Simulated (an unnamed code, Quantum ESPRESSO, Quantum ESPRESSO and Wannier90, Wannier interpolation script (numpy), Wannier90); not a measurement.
**Berry curvature and Hall response of FeO**

Aim: the intrinsic anomalous Hall and Nernst conductivities of FeO, and how far they are converged.

Method: PBEsol, plane waves, spinors with spin–orbit coupling; Wannier interpolation, in Quantum ESPRESSO and Wannier90.

The database entry behind the starting cell differs from later determinations by our own check (inexact against later determinations), so it need not match the best structure at ambient conditions.

## (1) The starting structure

The structure is cubic, space group Fm-3m (No. 225). Conventional cell: a = 4.311 Å, b = 4.311 Å, c = 4.311 Å, α = 90.00°, β = 90.00°, γ = 90.00°. Fe has 6 O at 2.16 Å nearest. Nearest to O lie 6 Fe at 2.16 Å. Farther neighbours and most contacts between anions are not listed.

The cell is taken from the Crystallography Open Database. 

## (2) The state with spin–orbit coupling

Anomalous and spin Hall currents need spin–orbit coupling here, so the states are spinors from the start. The run fixes the density and the energy scale for the windows of the Wannier step. With the coupling on, the direction of the moments lowers the symmetry and decides which components may be finite.

Starting order: parallel moments, majority spin along (0.00, 0.00, 1.00).

scf.in reads:

```
&control
  calculation = 'scf', prefix = 'w', outdir = './tmp', pseudo_dir = './pseudo'
/
&system
  ibrav = 0, nat = 2, ntyp = 2
  ecutwfc = 77
  occupations = 'smearing', smearing = 'fd', degauss = 0.003675
  nbnd = 31
  noncolin = .true., lspinorb = .true.
  starting_magnetization(1) = 0.375, angle1(1) = 0.0000, angle2(1) = 0.0000
/
&electrons
  conv_thr = 1e-09, mixing_beta = 0.4, mixing_mode = 'plain', electron_maxstep = 100
/
CELL_PARAMETERS angstrom
 0.00000000 2.15540000 2.15540000
 2.15540000 0.00000000 2.15540000
 2.15540000 2.15540000 0.00000000
ATOMIC_SPECIES
 Fe 1.0 Fe.upf
 O 1.0 O.upf
ATOMIC_POSITIONS crystal
 Fe 0.00000000 0.00000000 0.00000000
 O 0.50000000 0.50000000 0.50000000
K_POINTS automatic
 8 8 8 0 0 0
```

Run with:

```sh
$ OMP_NUM_THREADS=1 mpirun -n 4 pw.x -nk 4 -in scf.in > scf.out
```

Output:

```text
[excerpt: banner, timings and solver notes left out]
Program PWSCF v.7.5 starts
     bravais-lattice index     =            0
     lattice parameter (alat)  =       5.7603  a.u.
     unit-cell volume          =     135.1482 (a.u.)^3
     number of atoms/cell      =            2
     number of atomic types    =            2
     number of electrons       =        22.00
     number of Kohn-Sham states=           31
     kinetic-energy cutoff     =      77.0000  Ry
     charge density cutoff     =     308.0000  Ry
     scf convergence threshold =      1.0E-09
     mixing beta               =       0.4000
     number of iterations used =            8  plain     mixing
     Exchange-correlation= PBESOL
                           (   1   4  10   8   0   0   0)
     Noncollinear calculation with spin-orbit
     celldm(1)=   5.760255  celldm(2)=   0.000000  celldm(3)=   0.000000
     celldm(4)=   0.000000  celldm(5)=   0.000000  celldm(6)=   0.000000
     crystal axes: (cart. coord. in units of alat)
               a(1) = (   0.000000   0.707107   0.707107 )
               a(2) = (   0.707107   0.000000   0.707107 )
               a(3) = (   0.707107   0.707107   0.000000 )
     reciprocal axes: (cart. coord. in units 2 pi/alat)
               b(1) = ( -0.707107  0.707107  0.707107 )
               b(2) = (  0.707107 -0.707107  0.707107 )
               b(3) = (  0.707107  0.707107 -0.707107 )
     PseudoPot. # 1 for Fe read from file:
     ./pseudo/Fe.upf
     Pseudo is Norm-conserving + core correction, Zval = 16.0
     Generated using ONCVPSP code by D. R. Hamann
     PseudoPot. # 2 for O  read from file:
     ./pseudo/O.upf
     Pseudo is Norm-conserving + core correction, Zval =  6.0
     Generated using ONCVPSP code by D. R. Hamann
     atomic species   valence    mass     pseudopotential
     Fe               16.00     1.00000     Fe( 1.00)
     O                 6.00     1.00000     O ( 1.00)
     16 Sym. Ops., with inversion, found
   Cartesian axes
     site n.     atom                  positions (alat units)
         1        Fe     tau(   1) = (   0.0000000   0.0000000   0.0000000  )
         2        O      tau(   2) = (   0.7071068   0.7071068   0.7071068  )
     number of k points=    59  Fermi-Dirac smearing, width (Ry)=  0.0037
                       cart. coord. in units 2pi/alat
        k(    1) = (   0.0000000   0.0000000   0.0000000), wk =   0.0019531
        k(    2) = (   0.0883883   0.0883883  -0.0883883), wk =   0.0156250
[... cut ...]
          k = 0.5303 0.0000-0.3536 (  1550 PWs)   bands (ev):
   -75.0113 -71.1692 -41.9486 -41.4606 -40.8151 -37.6953 -37.2040 -36.8159
    -4.9619  -4.3624   6.8046   7.6352   7.6805   7.9428   8.4668   9.2671
    11.1940  11.2422  11.7802  11.9382  13.2569  14.5626  14.6690  15.2452
    15.7344  16.7646  21.5630  22.4744  22.6071  23.3242  23.6864
          k = 0.1768-0.0000-0.7071 (  1546 PWs)   bands (ev):
   -75.0107 -71.1685 -41.9407 -41.4828 -40.8059 -37.6860 -37.2323 -36.8045
    -4.9871  -4.3731   7.1324   7.6989   8.3798   8.3854   9.2600   9.3867
    10.6240  11.4366  11.5632  11.6278  12.1709  13.2725  15.1753  15.3447
    15.5418  15.9892  20.5091  21.6827  23.0264  23.6918  24.1636
          k =-0.0000-0.7071 0.1768 (  1546 PWs)   bands (ev):
   -75.0107 -71.1685 -41.9518 -41.4596 -40.8188 -37.6992 -37.2025 -36.8203
    -4.9871  -4.3731   7.1325   7.6992   8.3797   8.3853   9.2613   9.3849
    10.6245  11.4136  11.5949  11.6203  12.1692  13.2740  15.1814  15.3226
    15.5565  15.9894  20.5091  21.6827  23.0264  23.6921  24.1635
          k =-0.0000-0.7071 0.3536 (  1564 PWs)   bands (ev):
   -75.0109 -71.1687 -41.9519 -41.4602 -40.8191 -37.6994 -37.2034 -36.8208
    -4.9286  -4.3187   7.5714   7.5797   7.7281   8.2938   8.3088   8.8854
    11.3414  11.3946  11.4378  11.6247  12.6635  14.4843  14.5358  15.3243
    15.6134  16.3336  21.8186  23.0385  23.2600  23.2861  24.1157
     the Fermi energy is    14.5662 ev
!    total energy              =    -283.33796101 Ry
     estimated scf accuracy    <          4.1E-10 Ry
     smearing contrib. (-TS)   =      -0.00095771 Ry
     internal energy E=F+TS    =    -283.33700330 Ry
     The total energy is F=E-TS. E is the sum of the following terms:
     one-electron contribution =    -124.66078802 Ry
     hartree contribution      =      74.89393009 Ry
     xc contribution           =     -43.54258936 Ry
     ewald contribution        =    -190.02755602 Ry
     total magnetization       =     0.00    -0.00     4.00 Bohr mag/cell
     absolute magnetization    =     4.01 Bohr mag/cell
     convergence has been achieved in  10 iterations
     XML data file, charge density, pseudopotentials, collected wavefunctions
     Called by init_run:
     Called by electrons:
     Called by c_bands:
     Called by *egterg:
     Called by h_psi:
                                        0.00s GPU  (     594 calls)
     General routines
     Parallel routines
=------------------------------------------------------------------------------=
   JOB DONE.
=------------------------------------------------------------------------------=
=------------------------------------------------------------------------------=
   JOB DONE.
=------------------------------------------------------------------------------=
```

Run time: 25 s. Hardware: 4 MPI ranks of Arm Neoverse V2, shared host; 99 s of CPU time.

This step gave:

```yaml
fermi_energy: 14.57 eV
magnetization: 0, 0, 4 μB
absolute_magnetization: 4.01 μB
```

Spin moment in the sphere by atom:

```csv
atom,x (μB),y (μB),z (μB),size
Fe1,0.00,0.00,3.45,3.45
O2,0.00,0.00,0.32,0.32
```

The run ends ferromagnetic, in the typed pattern.

## (3) States along a path

A path that lies mostly off the mesh serves as the test of the interpolation.

bands.in reads:

```
&control
  calculation = 'bands', prefix = 'w', outdir = './tmp', pseudo_dir = './pseudo', verbosity = 'low'
/
&system
  ibrav = 0, nat = 2, ntyp = 2
  ecutwfc = 77
  occupations = 'smearing', smearing = 'fd', degauss = 0.003675
  nbnd = 31
  noncolin = .true., lspinorb = .true.
  starting_magnetization(1) = 0.375, angle1(1) = 0.0000, angle2(1) = 0.0000
/
&electrons
  conv_thr = 1e-09, mixing_beta = 0.4, mixing_mode = 'plain', electron_maxstep = 100, diago_full_acc = .true.
/
CELL_PARAMETERS angstrom
 0.00000000 2.15540000 2.15540000
 2.15540000 0.00000000 2.15540000
 2.15540000 2.15540000 0.00000000
ATOMIC_SPECIES
 Fe 1.0 Fe.upf
 O 1.0 O.upf
ATOMIC_POSITIONS crystal
 Fe 0.00000000 0.00000000 0.00000000
 O 0.50000000 0.50000000 0.50000000
K_POINTS crystal_b
6
 0.00000000 0.00000000 0.00000000 10
 0.50000000 0.00000000 0.50000000 10
 0.62500000 0.25000000 0.62500000 10
 0.37500000 0.37500000 0.75000000 10
 0.00000000 0.00000000 0.00000000 10
 0.50000000 0.50000000 0.50000000 10
```

Run with:

```sh
$ OMP_NUM_THREADS=1 mpirun -n 4 pw.x -nk 4 -in bands.in > bands.out
```

Output:

```text
[excerpt: banner, timings and solver notes left out]
[banner, memory and clock lines left out]
     bravais-lattice index     =            0
     lattice parameter (alat)  =       5.7603  a.u.
     unit-cell volume          =     135.1482 (a.u.)^3
     number of atoms/cell      =            2
     number of atomic types    =            2
     number of electrons       =        22.00
     number of Kohn-Sham states=           31
     kinetic-energy cutoff     =      77.0000  Ry
     charge density cutoff     =     308.0000  Ry
     Exchange-correlation= PBESOL
[...]
11.2987  11.3026  11.8635  14.0108  14.0217  14.9416  14.9547  15.1112
    17.2648  17.2700  18.3527  18.8601  22.8707  23.9332  26.8829
          k = 0.3536 0.3536 0.3536 (  1538 PWs)   bands (ev):
   -75.0127 -71.1707 -41.9413 -41.4616 -40.8059 -37.6867 -37.2057 -36.8040
    -5.0021  -4.4284   5.6101   6.3739   7.7324   7.7400   9.2893   9.2919
    11.3196  11.3237  11.9005  14.0599  14.0708  14.9718  14.9850  15.1731
    17.3212  17.3262  18.3696  18.8457  22.8206  23.8957  26.7836
     XML data file, pseudopotentials, collected wavefunctions
                                        0.00s GPU  (     642 calls)
                                        0.00s GPU  (     642 calls)
```

Wall time 14 s (4 MPI ranks).

## (4) Non-self-consistent run

This interface needs every point of a uniform mesh, without symmetry, and many empty states for the outer window.

nscf.in reads:

```
&control
  calculation = 'nscf', prefix = 'w', outdir = './tmp', pseudo_dir = './pseudo', verbosity = 'low'
/
&system
  ibrav = 0, nat = 2, ntyp = 2
  ecutwfc = 77
  occupations = 'smearing', smearing = 'fd', degauss = 0.003675
  nbnd = 40
  noncolin = .true., lspinorb = .true.
  starting_magnetization(1) = 0.375, angle1(1) = 0.0000, angle2(1) = 0.0000
  nosym = .true., noinv = .true.
/
&electrons
  conv_thr = 1e-09, mixing_beta = 0.4, mixing_mode = 'plain', electron_maxstep = 100, diago_full_acc = .true.
/
CELL_PARAMETERS angstrom
 0.00000000 2.15540000 2.15540000
 2.15540000 0.00000000 2.15540000
 2.15540000 2.15540000 0.00000000
ATOMIC_SPECIES
 Fe 1.0 Fe.upf
 O 1.0 O.upf
ATOMIC_POSITIONS crystal
 Fe 0.00000000 0.00000000 0.00000000
 O 0.50000000 0.50000000 0.50000000
K_POINTS crystal
216
 0.0000000000 0.0000000000 0.0000000000 0.00462963
 0.0000000000 0.0000000000 0.1666666667 0.00462963
 0.0000000000 0.0000000000 0.3333333333 0.00462963
 ... (the rest of the uniform mesh)
```

Run with:

```sh
$ OMP_NUM_THREADS=1 mpirun -n 4 pw.x -nk 4 -in nscf.in > nscf.out
```

Output:

```text
[excerpt: banner, timings and solver notes left out]
[banner, memory and clock lines left out]
     bravais-lattice index     =            0
     lattice parameter (alat)  =       5.7603  a.u.
     unit-cell volume          =     135.1482 (a.u.)^3
     number of atoms/cell      =            2
     number of atomic types    =            2
     number of electrons       =        22.00
     number of Kohn-Sham states=           40
     kinetic-energy cutoff     =      77.0000  Ry
     charge density cutoff     =     308.0000  Ry
[...]
new r_m :   0.2917 (alat units)  1.6802 (a.u.) for type    2
     The potential is recalculated from file :
     ./tmp/w.save/charge-density
     Starting wfcs are   28 randomized atomic wfcs +   12 random wfcs
     Band Structure Calculation
     End of band structure calculation
     Number of k-points >= 100: set verbosity='high' to print the bands.
     the Fermi energy is    14.5668 ev
     (compare with:    14.5662 eV, computed in scf)
     XML data file, pseudopotentials, collected wavefunctions
                                        0.00s GPU  (    1622 calls)
                                        0.00s GPU  (    1622 calls)
```

Elapsed: 67 s, on 4 MPI ranks.

## (5) Overlaps, projections and spin matrices

Overlaps between neighbouring points give spreads and the position operator; the spin matrices serve the spin current.

pw2wan.in reads:

```
&inputpp
  outdir = './tmp', prefix = 'w', seedname = 'w'
  write_mmn = .true., write_amn = .true., write_spn = .true., spn_formatted = .true., write_uHu = .true.
/
```

Run with:

```sh
$ OMP_NUM_THREADS=1 mpirun -n 4 pw2wannier90.x -in pw2wan.in > pw2wannier90.out
```

Output:

```text
[excerpt: banner, timings and solver notes left out]
[banner, memory and clock lines left out]
     Reading nscf_save data
     ./tmp/w.save/
     IMPORTANT: XC functional enforced from input :
     Exchange-correlation= PBESOL
                           (   1   4  10   8   0   0   0)
     Any further DFT definition will be discarded
     Please, verify this is what you really want
     Check: negative core charge=   -0.000001
     Reading collected, re-writing distributed wavefunctions
      Spin CASE ( non-collinear )
  Wannier mode is: standalone
  -----------------
[...]
Projections:
    0.000000    0.000000    0.000000  0  1  1    1.000000
    0.000000    0.000000    0.000000  0  1  1    1.000000
[... cut ...]
  ---------------
  Number of local k points =      216
  MMN calculated
  ------------------
  *** Compute  Spin
  ------------------
  Number of local k points =      216
  SPIN calculated
  ----------------
  *** Compute Orb
  ----------------
  *** Compute  uHu
  Number of local k points =      216
  uHu calculated
  *** SHC terms are not computed
  ----------------
  *** Write bands
  ----------------
  *** Plot info is not printed
  *** Parity info is not printed
  ------------
  *** Stop pp
  ------------
     Internal routines:
     Internal routines:
```

Wall time 56 s (4 MPI ranks).

## (6) Wannier90

The subspace is chosen for smoothness across the zone with the frozen states kept; with no localisation steps the functions are the projections of the trial orbitals on that subspace.

w.win reads:

```
num_wann = 20
num_bands = 32
exclude_bands = 1-8
dis_win_max = 35.12
dis_froz_max = 15.11
dis_num_iter = 100
dis_conv_tol = 1e-7
dis_mix_ratio = 0.8
num_iter = 0
conv_tol = 1e-6
conv_window = 4
num_print_cycles = 50
guiding_centres = true
spinors = true
spn_formatted = true
write_u_matrices = true
begin projections
f=0.000000,0.000000,0.000000:s;d
f=0.500000,0.500000,0.500000:s;p
end projections
begin unit_cell_cart
ang
 0.00000000 2.15540000 2.15540000
 2.15540000 0.00000000 2.15540000
 2.15540000 2.15540000 0.00000000
end unit_cell_cart
begin atoms_frac
Fe 0.00000000 0.00000000 0.00000000
O 0.50000000 0.50000000 0.50000000
end atoms_frac
mp_grid = 6 6 6
begin kpoints
 0.0000000000 0.0000000000 0.0000000000
 0.0000000000 0.0000000000 0.1666666667
 0.0000000000 0.0000000000 0.3333333333
 ... (the rest of the uniform mesh)
end kpoints
```

Run with:

```sh
$ OMP_NUM_THREADS=1 mpirun -n 4 wannier90.x w > wannier90.out
```

Output:

```text
[excerpt: banners, tables of k-points and intermediate centres left out]
                                    SYSTEM
                                    ------
                              Lattice Vectors (Ang)
                    a_1     0.000000   2.155400   2.155400
                    a_2     2.155400   0.000000   2.155400
                    a_3     2.155400   2.155400   0.000000
                   Unit Cell Volume:      20.02690  (Ang^3)
                        Reciprocal-Space Vectors (Ang^-1)
                    b_1    -1.457545   1.457545   1.457545
                    b_2     1.457545  -1.457545   1.457545
                    b_3     1.457545   1.457545  -1.457545
 *----------------------------------------------------------------------------*
 |   Site       Fractional Coordinate          Cartesian Coordinate (Ang)     |
 +----------------------------------------------------------------------------+
 | fe   1   0.00000   0.00000   0.00000   |    0.00000   0.00000   0.00000    |
 | o    1   0.50000   0.50000   0.50000   |    2.15540   2.15540   2.15540    |
 *----------------------------------------------------------------------------*
                                ------------
                                K-POINT GRID
                                ------------
             Grid size =  6 x  6 x  6      Total points =  216
 *---------------------------------- MAIN ------------------------------------*
 |  Number of Wannier Functions               :                20             |
 |  Number of Objective Wannier Functions     :                20             |
 |  Number of input Bloch states              :                32             |
[... cut ...]
[... further iterations ...]
             <<<      Delta < 1.000E-07  over  3 iterations     >>>
             <<< Disentanglement convergence criteria satisfied >>>
        Final Omega_I    12.40389325 (Ang^2)
 +----------------------------------------------------------------------------+
 Writing checkpoint file w.chk... done
 *------------------------------- WANNIERISE ---------------------------------*
[... further iterations ...]
 | Iter  Delta Spread     RMS Gradient      Spread (Ang^2)            |<-- CONV
 +--------------------------------------------------------------------+<-- CONV
 Initial State
      0     0.154E+02     0.0000000000       15.3808817068             <-- CONV
 Final State
  WF centre and spread    1  (  0.000000,  0.000000, -0.000000 )     2.00047715
  WF centre and spread    2  (  0.000000,  0.000000,  0.000000 )     2.07638211
  WF centre and spread    3  ( -0.000000,  0.000000, -0.000000 )     0.47569634
  WF centre and spread    4  (  0.000000,  0.000000, -0.000000 )     0.49878377
  WF centre and spread    5  ( -0.000000, -0.000000,  0.000000 )     0.52513022
  WF centre and spread    6  ( -0.000000, -0.000000, -0.000000 )     0.65367089
  WF centre and spread    7  (  0.000000, -0.000000,  0.000000 )     0.52513022
  WF centre and spread    8  (  0.000000,  0.000000, -0.000000 )     0.65367089
  WF centre and spread    9  (  0.000000, -0.000000,  0.000000 )     0.47570220
  WF centre and spread   10  (  0.000000, -0.000000,  0.000000 )     0.49871322
  WF centre and spread   11  (  0.000000,  0.000000, -0.000000 )     0.52515037
  WF centre and spread   12  (  0.000000, -0.000000, -0.000000 )     0.65370334
  WF centre and spread   13  (  2.155400,  2.155400,  2.155400 )     0.57733664
  WF centre and spread   14  (  2.155400,  2.155400,  2.155400 )     0.59925247
  WF centre and spread   15  (  2.155400,  2.155400,  2.155400 )     0.79898236
  WF centre and spread   16  (  2.155400,  2.155400,  2.155400 )     0.74835262
  WF centre and spread   17  (  2.155400,  2.155400,  2.155400 )     0.79898250
  WF centre and spread   18  (  2.155400,  2.155400,  2.155400 )     0.74839098
  WF centre and spread   19  (  2.155400,  2.155400,  2.155400 )     0.79898250
  WF centre and spread   20  (  2.155400,  2.155400,  2.155400 )     0.74839098
  Sum of centres and spreads ( 17.243200, 17.243200, 17.243200 )    15.38088175
         Spreads (Ang^2)       Omega I      =    12.403893247
        ================       Omega D      =     0.000010383
                               Omega OD     =     2.976978076
    Final Spread (Ang^2)       Omega Total  =    15.380881707
 Writing checkpoint file w.chk... done
 *---------------------------------------------------------------------------*
 |                               PLOTTING                                    |
 *---------------------------------------------------------------------------*
 All done: wannier90 exiting
```

This step gave:

| Item | Value |
| --- | --- |
| gauge-invariant spread | 12.40 Å² |
| diagonal spread | 1.04e-5 Å² |
| off-diagonal spread | 2.977 Å² |
| total spread | 15.38 Å² |

(Part 1 of 3 ends here.)

[Logs and program files are shortened in this print: banners, set-up blocks, solver, clock and traceback lines can be left out without a mark of their own.]

[Logs are printed without paths, hosts, clocks, repeated set-up lines and the standing remarks that a program may print on its own settings, such as how far it seeks lower states.]

[Hosts, paths, dates, database ids (printed as entryN), source tags and the programs' standing remarks are cut or masked in the printed files.]

[Where a cell is said to come from a database of computed structures, the database is the Materials Project.]

[Lattice constants of own cells that a recipe calls measured were typed without a cited source.]
